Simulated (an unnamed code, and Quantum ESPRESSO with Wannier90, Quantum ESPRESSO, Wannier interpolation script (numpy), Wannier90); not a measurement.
**MnSi in the unnamed code and in Quantum ESPRESSO with Wannier90**

The same cell of MnSi goes through two programs. Which numbers are robust?

Method: PBE, plane waves, spinors with spin–orbit coupling; Wannier interpolation, in the unnamed code, and Quantum ESPRESSO with Wannier90.

The database entry behind the starting cell differs from later determinations by our own check (0.1 to 0.3 % short, probably kX units), so it need not match the best structure at ambient conditions.

### 1. The starting structure

It takes space group P2_13 (No. 198, cubic). Conventional cell: a = 4.548 Å, b = 4.548 Å, c = 4.548 Å, α = 90.00°, β = 90.00°, γ = 90.00°. Nearest to Mn lie 7 Si at 2.30 to 2.53 Å. Nearest to Si lie 7 Mn at 2.30 to 2.53 Å. Farther neighbours are not listed.

The cell is taken from the Crystallography Open Database. 

### 2. Self-consistent run, the unnamed code

Anomalous and spin Hall currents need spin–orbit coupling here, so the states are spinors from the start. The run fixes the density and the energy scale for the windows of the Wannier step. With the coupling on, the direction of the moments lowers the symmetry and decides which components may be finite. A path through the zone is solved too, as a test for the model.

Starting order: parallel moments, majority spin along (0.71, 0.71, 0.00).

The input, input.yaml:

```yaml
crystal:
  lattice:
    - [4.548, 0.0, 0.0]
    - [0.0, 4.548, 0.0]
    - [0.0, 0.0, 4.548]
  atoms:
    - { symbol: Mn, position: [0.138, 0.138, 0.138], spin: 3.5, spin_axis: [0.70710678, 0.70710678, 0.0] }
    - { symbol: Mn, position: [0.362, 0.862, 0.638], spin: 3.5, spin_axis: [0.70710678, 0.70710678, 0.0] }
    - { symbol: Mn, position: [0.638, 0.362, 0.862], spin: 3.5, spin_axis: [0.70710678, 0.70710678, 0.0] }
    - { symbol: Mn, position: [0.862, 0.638, 0.362], spin: 3.5, spin_axis: [0.70710678, 0.70710678, 0.0] }
    - { symbol: Si, position: [0.846, 0.846, 0.846] }
    - { symbol: Si, position: [0.654, 0.154, 0.346] }
    - { symbol: Si, position: [0.346, 0.654, 0.154] }
    - { symbol: Si, position: [0.154, 0.346, 0.654] }
kpoints:
  mp_grid: { grid: [4, 4, 4] }
  band_path:
    path:
      - [0.0, 0.0, 0.0]
      - [0.0, 0.5, 0.0]
      - [0.5, 0.5, 0.0]
      - [0.0, 0.0, 0.0]
      - [0.5, 0.5, 0.5]
      - [0.0, 0.5, 0.0]
    npoints: 15
scf:
  occupations: { method: fermi_dirac, width: 0.05 }
  n_extra_bands: 62
  max_iter: 120
  lower_state_search: "off"
hamiltonian:
  xc: pbe
  pseudopotentials: { kind: nc_fr }
magnetization:
  noncollinear: true
  spin_orbit: true
basis:
  ecutwfc: 910.0
output:
  write_bands: true
  eigenvalues: true
checkpoint:
  write: ck
```

Command:

```sh
dft run input.yaml --threads 8 --pin off --max-ram 24576MiB --backend cpu --events-out ev --progress --plain --runs-dir out
```

Numbers of over 12 decimals in the logs are rounded to 6 here.

The program printed:

```text
Warning: basis.ecutwfc = 910 eV is below the records' recommended 1306.14654 eV, and the density's cutoff is lower with it unless basis.ecutrho_ratio is high enough to keep the records' density cutoff: compare with a run at a higher cutoff
scf.n_extra_bands = 62 over 76 filled bands (N_el = 76.0): the run solves 138 bands
Engine: dft, aarch64-unknown-linux-gnu
Pseudopotentials: kind: nc_fr
[...]
k-point 0: bands = [... 72 lower, 15.3220, 15.3557, 15.3569, 16.4060, 16.4167, 16.4269, 16.4673, 16.4773, ... 58 higher]
  k-point 1: bands = [... 72 lower, 15.2455, 15.3882, 15.6670, 15.9485, 16.0458, 16.2624, 16.3445, 16.6548, ... 58 higher]
  k-point 2: bands = [... 72 lower, 15.4017, 15.4017, 15.5679, 15.5679, 15.9497, 15.9497, 16.4200, 16.4200, ... 58 higher]
  k-point 47: bands = [... 72 lower, 15.1988, 15.1988, 15.5765, 15.5765, 15.9936, 15.9936, 16.1038, 16.1038, ... 58 higher]
[key lines of the parts left out:]
SCF converged after 25 iterations
Magnetization: |M| = 4.1520 μB,  M = (+2.9359, +2.9359, -0.0000) μB
Free energy (F): -12315.415080 eV
Fermi energy:    15.845607 eV
```

The job ended after 5.7 min (8 threads of Arm Neoverse V1, shared host; peak memory 5.3 GiB).

Numbers from this step:

```
Fermi energy  : 15.85 eV
magnetization : 4.152 μB
```

The largest moment ends at 1.0 μB, far under the largest typed one.

The cutoff lies under the one recommended for these potentials, to save time; total energies need not be converged at it.

### 3. Wannier functions

The dense sums are done on a tight-binding model made from this coarse mesh. The frozen window covers the Fermi energy, where the model has to be best; the outer window reaches high to give the trial orbitals states to project on.

Trial orbitals: Mn 4s, Mn 4p, Mn 3d, Si 3s and Si 3p (104 spinor functions). The windows are counted from the Fermi energy of the run before: outer to 48.0 eV above it, frozen to 2.0 eV.

input.yaml, the sections that differ from step 2:

```yaml
kpoints:
  mp_grid: { grid: [4, 4, 4] }
checkpoint:
  read: ck
  post_process_only: true
output:
  wannier:
    kmesh: [3, 3, 3]
    projections:
      - { species: Mn, l: s, shell: 4 }
      - { species: Mn, l: p, shell: 4 }
      - { species: Mn, l: d, shell: 3 }
      - { species: Si, l: s, shell: 3 }
      - { species: Si, l: p, shell: 3 }
    seedname: w
    disentanglement:
      window: [2.79, 63.85]
      frozen_window: [2.79, 17.85]
      conv_tol: 1.0e-07
      mix: 1.0
    minimise: true
    stability_check: false
    conv_tol: 1.0e-05
    max_iter: 1500
    write_tb: true
    ahc: { kmesh: [12, 12, 12], sigma_tolerance_s_per_cm: 50.0 }
# crystal, scf, hamiltonian, magnetization, basis: as in step 2
```

The program printed:

```text
[...]
Mn: the file doesn't list 4p, so it is added from the neutral free atom
[...]
Crystal: 8 atoms, lattice volume = 94.072 Å³
Basis set: ecut = 910 eV, 5887 PW (Γ)
Bands: 138, of which v1, the nominal top of the filled ones, is band 76 counted from 1 (75 counted from 0)
Symmetry: 1 space group operations + 1 with time reversal
[...]
k-points: 48 of 64 (time reversal used)
[...]
WARN: <dir> 2780 periodic images of 2780 elements of H(R) lie 4.88e-4 to 1.95e-3 Å beyond their element's nearest image, near the 9.77e-4 Å window within which an element is shared among its images; whether they share it moves the interpolated H(k) by 1.2e-1 eV (Frobenius norm, root mean square over the Brillouin zone); at the model's own mesh points H(k) does not change
[key lines of the parts left out:]
Magnetization: |M| = 4.1520 μB,  M = (+2.9359, +2.9359, +0.0000) μB
Free energy (F): -12315.415080 eV
Fermi energy:    15.845607 eV
```

The job ended after 18 min (8 threads; peak memory 10 GiB).

Read from the output:

```yaml
gauge_invariant_spread: 61.60 Å²
total_spread: 65.27 Å²
line_searches_of_the_spread: 849
subspace_iterations: 907
```

### 4. Sums over the zone

The Berry curvature peaks sharply where spin–orbit coupling splits states near the Fermi energy, so the sum is repeated on finer meshes, and a temperature smooths the occupation step.

A script picks the subspace from the projections, lowers the spread by a short descent, and takes spin and orbital operators from the orthonormalised projections. Pairs of states closer than 0.02 eV are damped in the spin and orbital sums (the key broadening serves the optics alone). Meshes are rounded to multiples of the Wannier mesh, and the results are averaged over the point group, which imposes its zeros and equalities. The tops of the windows are set anew from the energies on the Wannier mesh. Vectors are given as (σ_yz, σ_zx, σ_xy). The axis is that of the majority spin, which the programs print as a positive magnetization (up less down electrons); the magnetic moment of electrons points against their spin, so papers that count along it give the other sign.

The input, berry.in:

```
seed = w
model = projections
fermi_energy = 15.84561
temperature = 300
threads = 8
electrons = 44
moments = 0.735 0.734 0.002  0.735 0.734 -0.002  0.734 0.735 -0.001  0.734 0.735 0.001  -0.009 -0.009 -0.000  -0.009 -0.009 0.000  -0.009 -0.009 -0.000  -0.009 -0.009 0.000
meshes = 12 12 12  24 24 24  36 36 36
reduce_mesh = true
outer_window = 2.79 63.74
frozen_window = 2.79 17.85
subspace_iterations = 15
spread_steps = 150
start = atomic
broadening = 0.2
plane = -0.0 -0.5 -0.5  0 1 0  0 0 1
plane_points = 61
node_window = 0.2
node_mesh = 10
tight_binding_limit = true
bands_file = bands.tsv
path = 0 0 0  0 0.5 0  0.5 0.5 0  0 0 0  0.5 0.5 0.5  0 0.5 0
check_window = 1.5
```

Command:

```sh
python berry.py berry.in
```

The program printed:

```text
Wannier interpolation of Berry-phase quantities

 bands 290, functions 104, k-points 27 (3 3 3), neighbours 6
 states in the outer window: 251 to 257; frozen: 54 to 55
 subspace: Omega_I = 66.8851 A^2 after 15 iterations; least singular value of the projections 1.12e-01; spread descent 150 steps; share on the trial orbitals 0.9807
 total spread 85.2485 A^2
   n      centre (A)                     spread (A^2)
   1    0.1534    0.5462    0.5659     0.8049
   2    0.1524    0.5480    0.5657     0.8052
   3    2.1216    4.0000    2.8397     0.8052
   4    2.1206    4.0018    2.8399     0.8049
   5    2.4282    1.7300    3.9816     0.8050
   6    2.4276    1.7293    3.9817     0.8051
[...]
sums are averaged over 2 operations of the point group (1 with time reversal)
 Fermi level of the model for 44 electrons at 300 K: 15.8103 eV (-35 meV from the typed one)

 bands on the path within 1.5 eV of the Fermi level: miss against the run's own, r.m.s. 16.9 meV, largest 109 meV (2905 levels)
 model ready after 146 s

 anomalous Hall conductivity at the Fermi level (S/cm)
   mesh            T = 0: yz          zx          xy    |  T: yz          zx          xy       seconds   points summed
   12   12   12       -109.6        15.8         0.0  |       -73.3       -39.7         0.0      11.3      1728
   24   24   24       -171.4      -190.7         0.0  |      -103.7      -127.9         0.0      49.9      8640
   36   36   36        -92.0      -133.2         0.0  |      -120.6      -125.6         0.0     153.7     27216
 mesh 12 12 12: spin Hall z:xy x:yz y:zx       7.4     -35.0     -27.8; orbital    2436.1    2549.2    2523.8; Nernst  -0.456  -0.525   0.000
 mesh 24 24 24: spin Hall z:xy x:yz y:zx       5.1     -35.4     -38.7; orbital    2503.0    2502.0    2521.2; Nernst  -0.208   0.089   0.000
 mesh 36 36 36: spin Hall z:xy x:yz y:zx       5.0     -37.0     -39.7; orbital    2501.8    2503.4    2519.5; Nernst  -0.278   0.108   0.000
 without the off-diagonal position elements, mesh 24 24 24, at T:      -103.9      -128.2         0.0
 largest part removed by the averaging on the shifted mesh 12 12 12 (noise of model and mesh): ahc 53, shc 17, ohc 47

 at the Fermi level, T = 300 K: states below 44.000, density of states 3.857 /eV a cell
 anomalous Nernst conductivity yz zx xy (A/(m K)):    -0.278     0.108     0.000
 plasma energies xx yy zz (eV):    2.264    2.262    2.273
 spin moment of the model (muB):    2.848    2.848    0.000
 orbital moment about the atoms (muB):   0.0811   0.0808   0.0000
 spin Hall conductivity ((hbar/e) S/cm); rows current, columns field
   x         0.0        0.0       32.8
             0.0        0.0      -37.0
           -47.7       48.0        0.0
   y         0.0        0.0       54.8
             0.0        0.0      -38.2
           -39.7       27.7        0.0
   z        -3.8        5.0        0.0
            18.9        0.5        0.0
             0.0        0.0        0.2
 orbital (atom-centred) Hall conductivity ((hbar/e) S/cm); rows current, columns field
   x         0.0        0.0      -10.3
             0.0        0.0     2503.4
             7.6    -2511.1        0.0
   y         0.0        0.0    -2487.7
             0.0        0.0       21.1
          2519.5      -71.2        0.0
   z       -25.3     2501.8        0.0
         -2499.0      -39.6        0.0
             0.0        0.0       -7.1
 Berry curvature dipole D_ab:   0.0125  -0.0238   0.0000   0.0190   0.0501   0.0000   0.0000   0.0000   0.0561

[...]
curvature map on 61 x 61 points: largest |Omega| x y z (A^2)       11.6       86.5       66.9

 touching points of neighbouring bands within 0.2 eV: 40 found (80 s; the search isn't exhaustive)
    k (fractional)              lower band  E-EF (eV)  Chern number
  -0.0090  -0.2897   0.3076       45       0.124 line or unresolved
  -0.4961  -0.3323   0.4896       43      -0.006 line or unresolved
  -0.2940   0.2852  -0.2585       45       0.159 line or unresolved
   0.3954  -0.1979   0.3956       44      -0.104 line or unresolved
  -0.4934  -0.4673  -0.3199       43      -0.040 line or unresolved
  -0.2935  -0.3789   0.0036       46       0.179 line or unresolved
   0.1894  -0.2832   0.3198       45       0.149 line or unresolved
   0.1850  -0.2874  -0.3144       45       0.149 line or unresolved
  -0.1996  -0.3152   0.2863       45       0.147 line or unresolved
   0.2286  -0.3793  -0.3776       44      -0.076 line or unresolved
   0.1088  -0.2394   0.2404       44       0.133 line or unresolved
  -0.3976   0.0854  -0.4979       45      -0.149 line or unresolved
   0.4535  -0.4968  -0.4945       41      -0.007 line or unresolved
  -0.4007   0.2138  -0.3941       44      -0.101 line or unresolved
   0.4121  -0.1181   0.4976       45      -0.154 line or unresolved
  -0.3746  -0.3807   0.2284       44      -0.074 line or unresolved
   0.2103   0.4207   0.4314       44      -0.119 line or unresolved
  -0.2605   0.3882   0.1113       45       0.159 line or unresolved
  -0.2763  -0.2857  -0.2852       45       0.156 line or unresolved
   0.4393   0.4434   0.2088       44      -0.126 line or unresolved
  -0.1974   0.4052   0.4197       44      -0.115 line or unresolved
   0.2413   0.4815   0.4356       45      -0.059 line or unresolved
  -0.2503   0.2297  -0.0211       44       0.128 line or unresolved
   0.0707  -0.2483  -0.2383       44       0.127 line or unresolved
   0.4006   0.4075   0.4145       42      -0.082       +1
  -0.2051  -0.4066  -0.4088       44      -0.116 line or unresolved
   0.4963   0.0939  -0.0201       45       0.116 line or unresolved
  -0.0053   0.4917   0.0040       45       0.104 line or unresolved
  -0.3787  -0.3870  -0.2260       44      -0.082       -1
   0.3660   0.4269  -0.4628       44       0.079       +1
  -0.4558   0.4708   0.4501       44       0.159       -1
   0.3233   0.3252   0.3258       44       0.021       +1
   0.2234  -0.3836   0.3802       44      -0.083 line or unresolved
   0.2114   0.4226  -0.4338       44      -0.119 line or unresolved
   0.4145  -0.1899  -0.4135       44      -0.128 line or unresolved
   0.4379  -0.4900   0.4217       44       0.142 line or unresolved
  -0.4091  -0.2171  -0.3918       44      -0.095       -1
  -0.3729   0.3707   0.2242       44      -0.070 line or unresolved
  -0.2017  -0.4146   0.4170       44      -0.126 line or unresolved
   0.4020   0.4055  -0.4134       42      -0.082       +1

 done after 530 s
```

It took 8.8 min on 8 threads; peak memory 1.3 GiB.

Counting electrons on the dense mesh moves the Fermi energy by -35 meV from the typed one; the mesh and smearing of the self-consistent run and the miss of the model all enter. All sums of the script use the moved value.

The model follows the run's bands within 1.5 eV of the Fermi energy to 17 meV r.m.s. and 109 meV at worst, inside the 50 and 400 meV that were set as limits.

On the meshes from coarse to fine the Hall conductivity along the spin axis at 300 K reads -80, -164 and -174 S/cm. The last step changes it by about 6 %.

T = 300 K, mesh [36, 36, 36]. The anomalous Hall conductivity by shift of the Fermi energy, zero at the neutral filling:

```csv
shift of the Fermi energy (eV),yz (S/cm),zx (S/cm)
-1.50,-222,-172
-1.40,-133,-64.8
-1.30,124,242
-1.20,140,263
-1.10,182,143
-1.00,6.3,-38.9
-0.90,-140,-65.8
-0.80,-118,-68.1
-0.65,-61,-108
-0.55,-243,-232
-0.45,-250,-252
-0.35,-104,-220
-0.25,-129,-171
-0.15,-126,-133
-0.05,-147,-131
0.00,-121,-126
0.05,-111,-145
0.15,-73.6,-89.4
0.25,19,31.4
0.35,27.1,12.6
0.45,18.9,6.2
0.55,7,8.8
0.65,-12.7,-5.8
0.80,-7.2,21.4
0.90,-19.5,39.8
1.00,-15.4,7
1.10,3.7,-35.6
1.20,-22.9,-94.3
1.30,-77.2,-97.4
1.40,-38.6,-42.1
1.50,-11.2,-17.4
```

### 5. The state with spin–orbit coupling, Quantum ESPRESSO

The second program starts from the same cell and the same pattern of moments (typed as fractions of the valence charge, somewhat larger).

Starting order: parallel moments, majority spin along (0.71, 0.71, 0.00).

The input, scf.in:

```
&control
  calculation = 'scf', prefix = 'w', outdir = './tmp', pseudo_dir = './pseudo'
/
&system
  ibrav = 0, nat = 8, ntyp = 2
  ecutwfc = 72
  occupations = 'smearing', smearing = 'fd', degauss = 0.003675
  nbnd = 139
  noncolin = .true., lspinorb = .true.
  starting_magnetization(1) = 0.350, angle1(1) = 90.0000, angle2(1) = 45.0000
/
&electrons
  conv_thr = 1e-09, mixing_beta = 0.4, mixing_mode = 'plain', electron_maxstep = 100
/
CELL_PARAMETERS angstrom
 4.54800000 0.00000000 0.00000000
 0.00000000 4.54800000 0.00000000
 0.00000000 0.00000000 4.54800000
ATOMIC_SPECIES
 Mn 1.0 Mn.upf
 Si 1.0 Si.upf
ATOMIC_POSITIONS crystal
 Mn 0.13800000 0.13800000 0.13800000
 Mn 0.36200000 0.86200000 0.63800000
 Mn 0.63800000 0.36200000 0.86200000
 Mn 0.86200000 0.63800000 0.36200000
 Si 0.84600000 0.84600000 0.84600000
 Si 0.65400000 0.15400000 0.34600000
 Si 0.34600000 0.65400000 0.15400000
 Si 0.15400000 0.34600000 0.65400000
K_POINTS automatic
 4 4 4 0 0 0
```

Command:

```sh
OMP_NUM_THREADS=1 mpirun -n 8 pw.x -nk 8 -in scf.in > scf.out
```

The program printed:

```text
[excerpt: banner, timings and solver notes left out]
Program PWSCF v.7.5 starts
     bravais-lattice index     =            0
     lattice parameter (alat)  =       8.5945  a.u.
     unit-cell volume          =     634.8308 (a.u.)^3
     number of atoms/cell      =            8
     number of atomic types    =            2
     number of electrons       =        76.00
     number of Kohn-Sham states=          139
[...]
Called by *egterg:
     Called by h_psi:
     General routines
     Parallel routines
=------------------------------------------------------------------------------=
   JOB DONE.
=------------------------------------------------------------------------------=
=------------------------------------------------------------------------------=
   JOB DONE.
=------------------------------------------------------------------------------=
[key lines of the parts left out:]
total magnetization       =     2.95     2.95     0.00 Bohr mag/cell
!    total energy              =    -905.27145095 Ry
the Fermi energy is    15.8441 ev
convergence has been achieved in  29 iterations
```

This step gave:

- Fermi energy: 15.84 eV
- magnetization: 2.95, 2.95, 0 μB
- absolute magnetization: 4.98 μB

The largest moment ends at 1.1 μB, far under the largest typed one.

### 6. Non-self-consistent run

This interface needs every point of a uniform mesh, without symmetry, and many empty states for the outer window.

The input, nscf.in:

```
&control
  calculation = 'nscf', prefix = 'w', outdir = './tmp', pseudo_dir = './pseudo', verbosity = 'low'
/
&system
  ibrav = 0, nat = 8, ntyp = 2
  ecutwfc = 72
  occupations = 'smearing', smearing = 'fd', degauss = 0.003675
  nbnd = 242
  noncolin = .true., lspinorb = .true.
  starting_magnetization(1) = 0.350, angle1(1) = 90.0000, angle2(1) = 45.0000
  nosym = .true., noinv = .true.
/
&electrons
  conv_thr = 1e-09, mixing_beta = 0.4, mixing_mode = 'plain', electron_maxstep = 100, diago_full_acc = .true.
/
CELL_PARAMETERS angstrom
 4.54800000 0.00000000 0.00000000
 0.00000000 4.54800000 0.00000000
 0.00000000 0.00000000 4.54800000
ATOMIC_SPECIES
 Mn 1.0 Mn.upf
 Si 1.0 Si.upf
ATOMIC_POSITIONS crystal
 Mn 0.13800000 0.13800000 0.13800000
 Mn 0.36200000 0.86200000 0.63800000
 Mn 0.63800000 0.36200000 0.86200000
 Mn 0.86200000 0.63800000 0.36200000
 Si 0.84600000 0.84600000 0.84600000
 Si 0.65400000 0.15400000 0.34600000
 Si 0.34600000 0.65400000 0.15400000
 Si 0.15400000 0.34600000 0.65400000
K_POINTS crystal
27
 0.0000000000 0.0000000000 0.0000000000 0.03703704
 0.0000000000 0.0000000000 0.3333333333 0.03703704
 0.0000000000 0.0000000000 0.6666666667 0.03703704
 ... (the rest of the uniform mesh)
```

Command:

```sh
OMP_NUM_THREADS=1 mpirun -n 8 pw.x -nk 8 -in nscf.in > nscf.out
```

The program printed:

```text
[excerpt: banner, timings and solver notes left out]
[banner, memory and clock lines left out]
     bravais-lattice index     =            0
     lattice parameter (alat)  =       8.5945  a.u.
     unit-cell volume          =     634.8308 (a.u.)^3
     number of atoms/cell      =            8
     number of atomic types    =            2
     number of electrons       =        76.00
     number of Kohn-Sham states=          242
     kinetic-energy cutoff     =      72.0000  Ry
     charge density cutoff     =     288.0000  Ry
[...]
49.3223  49.3319  50.2636  50.4032  50.5905  50.7121  50.8778  50.9760
    51.3854  51.5426  51.5460  51.6207  52.4823  52.5117  52.5202  52.5928
    52.9361  53.0047  53.5719  53.6766  53.8324  53.9188  54.1160  54.2126
    54.2509  54.3944  54.7134  54.7791  54.9631  55.0565  55.5252  55.6694
    55.7095  55.8435
     the Fermi energy is    15.8064 ev
     (compare with:    15.8441 eV, computed in scf)
     XML data file, pseudopotentials, collected wavefunctions
```

(Continued in part 2 of 2.)

[Logs and program files are shortened in this print: banners, set-up blocks, solver, clock and traceback lines can be left out without a mark of their own.]

[Logs are printed without paths, hosts, clocks, repeated set-up lines and the standing remarks that a program may print on its own settings, such as how far it seeks lower states.]

[Hosts, paths, dates, database ids (printed as entryN), source tags and the programs' standing remarks are cut or masked in the printed files.]

[Where a cell is said to come from a database of computed structures, the database is the Materials Project.]

[Lattice constants of own cells that a recipe calls measured were typed without a cited source.]
